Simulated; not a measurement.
# Bi_P in InP (F-43m), charge +1

Wanted: the geometry of Bi_P at charge +1 in InP (F-43m), and the states that it brings. We take a cell of 54 host atoms with 1 P taken out and 1 Bi put in.

Calculated with an electronic-structure code; plane-wave PAW DFT, r2SCAN and HSE06; relaxation and single points of a defect supercell at fixed charge in a uniform background.

Report form: the programs' logs are mostly left out.

In doubt: the hybrid run may have settled on a false gap or state (step 4), so the values of those runs are not to be relied on.

### 1. Starting point

The cell holds 54 atoms: 27 In, 26 P and 1 Bi. Cell: a = 12.532 Å, b = 12.532 Å, c = 12.532 Å, α = 60.0°, β = 60.0°, γ = 60.0°. It derives from InP (space group F-43m). Nearest the centre at fractional (0.417, 0.417, 0.417): Bi28 at 0.00 Å, In29 at 2.56 Å, In45 at 2.56 Å, In33 at 2.56 Å, In27 at 2.56 Å, P46 at 4.18 Å, P34 at 4.18 Å, P30 at 4.18 Å. The cell carries charge +1.

Structure file:

```xyz
54
Lattice="0.0000 8.8613 8.8613 8.8613 0.0000 8.8613 8.8613 8.8613 0.0000" Properties=species:S:1:pos:R:3 pbc="T T T"
In    0.0000    0.0000    0.0000
P     1.4768    1.4768    1.4768
In    2.9537    2.9537    0.0000
P     4.4307    4.4307    1.4768
In    5.9076    5.9076    0.0000
P     7.3844    7.3844    1.4768
In    2.9537    0.0000    2.9537
P     4.4307    1.4768    4.4307
In    5.9075    2.9537    2.9537
P     7.3845    4.4307    4.4307
In    8.8613    5.9076    2.9537
P    10.3383    7.3844    4.4307
In    5.9076    0.0000    5.9076
P     7.3844    1.4768    7.3844
In    8.8613    2.9537    5.9076
P    10.3383    4.4307    7.3844
In   11.8152    5.9076    5.9076
P    13.2920    7.3844    7.3844
In    0.0000    2.9537    2.9537
P     1.4768    4.4307    4.4307
In    2.9537    5.9075    2.9537
P     4.4307    7.3845    4.4307
In    5.9076    8.8613    2.9537
P     7.3844   10.3383    4.4307
In    2.9537    2.9537    5.9075
P     4.4307    4.4307    7.3845
In    5.9075    5.9075    5.9075
Bi    7.3845    7.3845    7.3845
In    8.8613    8.8613    5.9075
P    10.3383   10.3383    7.3845
In    5.9076    2.9537    8.8613
P     7.3844    4.4307   10.3383
In    8.8613    5.9075    8.8613
P    10.3383    7.3845   10.3383
In   11.8152    8.8613    8.8613
P    13.2920   10.3383   10.3383
In    0.0000    5.9076    5.9076
P     1.4768    7.3844    7.3844
In    2.9537    8.8613    5.9076
P     4.4307   10.3383    7.3844
In    5.9076   11.8152    5.9076
P     7.3844   13.2920    7.3844
In    2.9537    5.9076    8.8613
P     4.4307    7.3844   10.3383
In    5.9075    8.8613    8.8613
P     7.3845   10.3383   10.3383
In    8.8613   11.8152    8.8613
P    10.3383   13.2920   10.3383
In    5.9076    5.9076   11.8152
P     7.3844    7.3844   13.2920
In    8.8613    8.8613   11.8152
P    10.3383   10.3383   13.2920
In   11.8152   11.8152   11.8152
P    13.2920   13.2920   13.2920
```

The host's dielectric constants go in as inputs: 11.88 for the electrons alone, 14.87 with the ions, computed on the host (DFPT, PBEsol).

The cell's shortest repeat is 12.5 Å.

Spin is on, and the cell's moment is fixed at 1 μB.

### 2. Relaxation, r2SCAN

Each atom starts 0.05 Å or so off its site in a random direction: a symmetric start keeps its symmetry, and would miss off-centre moves and Jahn–Teller distortions. Forces are taken on a 2×2×2 shifted mesh. The cell holds 1 electron fewer than the neutral one, with a uniform background that keeps it neutral on the whole. The electron count is odd, so at least one spin is unpaired; this run locks the moment at 1 μB.

qp1_M1.relax/input.yaml reads:

```yaml
crystal:
  lattice:
    - [0.0, 2.95377733, 2.95377733]
    - [2.95377733, 0.0, 2.95377733]
    - [2.95377733, 2.95377733, 0.0]
  atoms:
    - { symbol: In, position: [0.0, 0.0, 0.0] }
    - { symbol: P, position: [0.25, 0.25, 0.25] }
  supercell: [3, 3, 3]
  defects: [{ substitution: { at: 27, symbol: Bi } }]
total_charge: 1
basis:
  ecutwfc: 500
  xc_grid: 2
hamiltonian:
  xc: r2scan
  pseudopotentials: { kind: paw, paw: { folder: soft_1 } }
kpoints:
  mp_grid: { grid: [2, 2, 2], shift: [0.5, 0.5, 0.5] }
magnetization:
  spin_polarized: true
  initial_magnetization: 1
  spin_locking: { lock_magnetization: hard }
scf:
  occupations: { method: fixed }
  max_iter: 80
output:
  forces: true
  charged_corrections:
    epsilon: 11.88
    static_epsilon: 14.87
    defect_position: [0.416667, 0.416667, 0.416667]
relax:
  f_tol: 0.02
  max_steps: 60
  random_displacement: { amplitude: 0.05, seed: 4287 }
checkpoint:
  write: "../qp1_M1.relax.run"
  compress: false
  write_wavefunctions: true
  write_every: 100000
```

Run with:

```console
> dft run input.yaml --threads 32 --pin off --max-ram 84787MiB --backend cuda --events-out ev --progress --plain --runs-dir out --max-vram 78GiB
```

Wall time 22 s (1 × NVIDIA GB200 with 32 threads of Arm Neoverse V2, shared host); peak memory 6.1 GiB; 1.9 min of CPU time.

The steps of the relaxation:

```
step  energy less that of the first step (eV)  largest force component (eV/Å)
   1                                   0.0000                          2.3553
   2                                  -1.7819                          0.6042
   3                                  -2.0135                          0.0988
   4                                  -2.0194                          0.0247
   5                                  -2.0199                          0.0057
```

The atoms that moved most (Å, from the sites as typed, ahead of the random displacement, the mean shift of all atoms taken out):

```
atom      dx      dy      dz  length
In29   0.164   0.160  -0.140   0.269
In33   0.166  -0.137   0.149   0.262
In45  -0.136   0.163   0.148   0.258
In27  -0.137  -0.137  -0.141   0.240
 P34   0.034   0.019   0.034   0.052
 P30   0.033   0.033   0.023   0.052
 P46   0.018   0.033   0.034   0.051
 P10   0.011  -0.034  -0.032   0.048
```

The largest force component ends at 0.0057 eV/Å, within the tolerance of 0.02 eV/Å. The energy fell by 2.02 eV, counted from the randomly displaced start.

Neighbours of Bi28 at the end:

```
atom  distance (Å)
In27         2.788
In45         2.816
In33         2.820
In29         2.835
 P32         4.203
 P44         4.205
 P26         4.211
 P24         4.213
 P12         4.216
 P22         4.217
 P10         4.218
 P16         4.220
 P40         4.220
 P46         4.231
 P34         4.232
 P30         4.235
```

### 3. Levels and charges at this geometry

This run also reports how far each state near the gap is spread, and the spin density at the nuclei.

qp1_M1.semi/input.yaml reads:

```yaml
crystal:
  checkpoint: "../qp1_M1.relax.run"
  host: checkpoint
total_charge: 1
basis:
  ecutwfc: 500
  xc_grid: 2
hamiltonian:
  xc: r2scan
  pseudopotentials: { kind: paw, paw: { folder: soft_1 } }
kpoints:
  mp_grid: { grid: [2, 2, 2], shift: [0.5, 0.5, 0.5] }
magnetization:
  spin_polarized: true
  initial_magnetization: 1
  spin_locking: { lock_magnetization: hard }
scf:
  occupations: { method: fixed }
  max_iter: 80
output:
  forces: true
  charged_corrections:
    epsilon: 11.88
    static_epsilon: 14.87
    defect_position: [0.416667, 0.416667, 0.416667]
  eigenvalues: true
  eigenstates: { localisation: true }
  efg: {}
checkpoint:
  read: "../qp1_M1.relax.run"
  write: "../qp1_M1.semi.run"
  compress: false
  write_wavefunctions: false
  write_every: 100000
```

Run time: 8.3 s. Hardware: 1 × NVIDIA GB200 with 32 threads; peak memory 3.6 GiB.

From eigenstates.tsv, first k-point; energies on the run's zero. The participation number counts the atoms that a state is spread over, of 54; bands count from 0.

```
spin  band  energy (eV)  occupation  participation  largest share on  share
down   241        6.061        1.00           35.1               P54   0.05
down   242        6.069        1.00           35.2               P50   0.05
down   243        6.172        1.00           10.4              Bi28   0.25
down   244        6.357        1.00           29.5              Bi28   0.09
down   245        6.375        1.00           29.8              Bi28   0.09
down   246        6.843        1.00           18.0              Bi28   0.16
down   247        6.881        0.00           16.0              Bi28   0.18
down   248        8.380        0.00           52.3               P36   0.02
down   249        8.583        0.00           52.3              In27   0.03
down   250        8.837        0.00           47.9              In17   0.04
down   251        9.032        0.00           43.9              In29   0.04
  up   242        6.027        1.00           34.6               P18   0.05
  up   243        6.134        1.00           10.8              Bi28   0.24
  up   244        6.279        1.00           27.8              Bi28   0.11
  up   245        6.293        1.00           28.0              Bi28   0.11
  up   246        6.724        1.00           26.5              Bi28   0.11
  up   247        6.742        1.00           24.8              Bi28   0.12
  up   248        8.369        0.00           52.5               P36   0.02
  up   249        8.581        0.00           52.2              In27   0.03
  up   250        8.830        0.00           48.1              In17   0.04
  up   251        9.012        0.00           42.6              In29   0.05
  up   252        9.020        0.00           44.6              In41   0.03
```

The largest moments in the atoms' spheres: Bi28 0.11, P24 0.04, P32 0.04, P12 0.04, P44 0.04, P16 0.03 μB.

Contact couplings A = (2/3) μ0 ge μB gN μN ρs / (2S h), for each element's most abundant magnetic isotope:

```
atom  isotope  distance from the centre (Å)  contact spin density (e/Å³)  A (MHz)
Bi28    209Bi                          0.02                        -4.45   -482.0
In29    115In                          2.82                       -0.868   -126.7
In33    115In                          2.82                       -0.762   -111.2
In45    115In                          2.81                       -0.742   -108.3
In27    115In                          2.80                       -0.530    -77.4
In19    115In                          6.44                       -0.448    -65.4
 In7    115In                          6.44                       -0.427    -62.3
 In3    115In                          6.44                       -0.333    -48.6
In25    115In                          6.44                       -0.247    -36.1
In21    115In                          6.44                       -0.228    -33.3
```

### 4. Single point on the relaxed structure, HSE06

Exact exchange opens the gap and lessens the self-interaction that spreads bound carriers; this run is a single point, since a relaxation would cost many times more. This run also reports how far each state near the gap is spread, and the spin density at the nuclei.

qp1_M1.hybm/input.yaml, as its differences from qp1_M1.semi/input.yaml of step 3:

```diff
@@ -5,6 +5,6 @@
 basis:
-  ecutwfc: 500
+  ecutwfc: 420
   xc_grid: 2
 hamiltonian:
-  xc: r2scan
+  xc: hse06
   pseudopotentials: { kind: paw, paw: { folder: soft_1 } }
@@ -29,4 +29,3 @@
 checkpoint:
-  read: "../qp1_M1.relax.run"
-  write: "../qp1_M1.semi.run"
+  write: "../qp1_M1.hybm.run"
   compress: false
```

Wall time 67 s (1 × NVIDIA GB200 with 32 threads); peak memory 6.1 GiB; 6.8 min of CPU time.

Under HSE06 at a 2×2×2 shifted mesh the largest force component on this structure is 0.06 eV/Å.

The largest moments in the atoms' spheres: Bi28 0.12, P24 0.05, P32 0.05, P12 0.04, P44 0.04, P16 0.03 μB.

Isotropic hyperfine couplings from the contact spin densities (Fermi contact term with core polarisation, no dipolar part), the largest:

```
atom  isotope  distance from the centre (Å)  contact spin density (e/Å³)  A (MHz)
Bi28    209Bi                          0.02                        -3.88   -419.9
In29    115In                          2.82                        -1.06   -154.7
In33    115In                          2.82                       -0.948   -138.4
In45    115In                          2.81                       -0.924   -134.9
In27    115In                          2.80                       -0.680    -99.2
```

From the caveats of place-levels on the HSE06 run of this state at a 2×2×2 shifted mesh, each cut to its opening words:

- charge +1 (1 μB): how wide its charge is, is not read beside other atoms or cores, and a band state would take no correction
- charge +1 (1 μB): filled levels lie above empty ones at the fixed electron count
- charge +1 (1 μB): flagged: frontier gap under zero transfer term shift
- charge +1 (1 μB): flagged: stability check not made

### 5. What came out

| Property | Result |
| --- | --- |
| charge | +1 |
| total moment | 1.00 μB, locked in the input |
| energy gained in the first finished relaxation of this state as set up | 2.02 eV, from the randomly displaced start |
| largest displacement from the ideal sites (r2SCAN) | 0.27 Å |
| neighbours of Bi28 (r2SCAN) | In 2.79, In 2.82, In 2.82, In 2.83, P 4.20, P 4.21, P 4.21, P 4.21, P 4.22, P 4.22, P 4.22, P 4.22, P 4.22, P 4.23 Å |
| move of Bi28 off its site | 0.01 Å |
| states at the filling edge (r2SCAN, 2×2×2 shifted mesh) | highest filled above lowest empty |
| largest moment in an atom's sphere (r2SCAN, 2×2×2 shifted mesh) | 0.11 μB on Bi28, 0.0 Å from the centre |
| states at the filling edge (HSE06, 2×2×2 shifted mesh) | highest filled above lowest empty |
| largest moment in an atom's sphere (HSE06, 2×2×2 shifted mesh) | 0.12 μB on Bi28, 0.0 Å from the centre |

What this shows: At charge +1 the cell relaxes by 2.02 eV from its start (a figure that depends in part on that start) in its first finished relaxation; after the last one (r2SCAN) atoms stand up to 0.27 Å from the ideal sites. place-levels (HSE06) holds charge +1 at 1 μB, and puts (+1/0) at -0.04 eV above the valence top, with a gap of 1.34 eV. The energy fell by 2.020 eV from the randomly displaced start; against the sites as typed, In29 ends farthest off, by 0.27 Å, once the mean shift is taken out. Under r2SCAN at a 2×2×2 shifted mesh, the highest filled level lies above the lowest empty one, over k-points or spin channels, which fixed occupations don't describe. Under r2SCAN at a 2×2×2 shifted mesh, the place-levels run that reads this state adds a band-filling term of -0.07 eV, which it does where it finds carriers beyond a band edge of the host. Under r2SCAN the spin or a carrier reads as spread out; as far as it is, those hyperfine couplings shrink as the cell grows and aren't those of a centre alone. Under HSE06 at a 2×2×2 shifted mesh, the highest filled level lies above the lowest empty one, over k-points or spin channels, which fixed occupations don't describe. Keep in mind (r2SCAN results): r2SCAN makes the gap too small and tends to spread out bound carriers; spin–orbit coupling, which can matter with heavy atoms, is left out.

[Logs are printed without paths, hosts, clocks, repeated set-up lines and the standing remarks that a program may print on its own settings, such as how far it seeks lower states.]

[Hosts, paths, dates, database ids (printed as entryN), source tags and the programs' standing remarks are cut or masked in the printed files.]

[A defect's name tells the site on which it was built; relaxed atoms can leave that site.]

[For some hosts the program warned that the k-mesh of the response run may be too coarse for force constants and the static dielectric constant; such warnings are not shown here.]
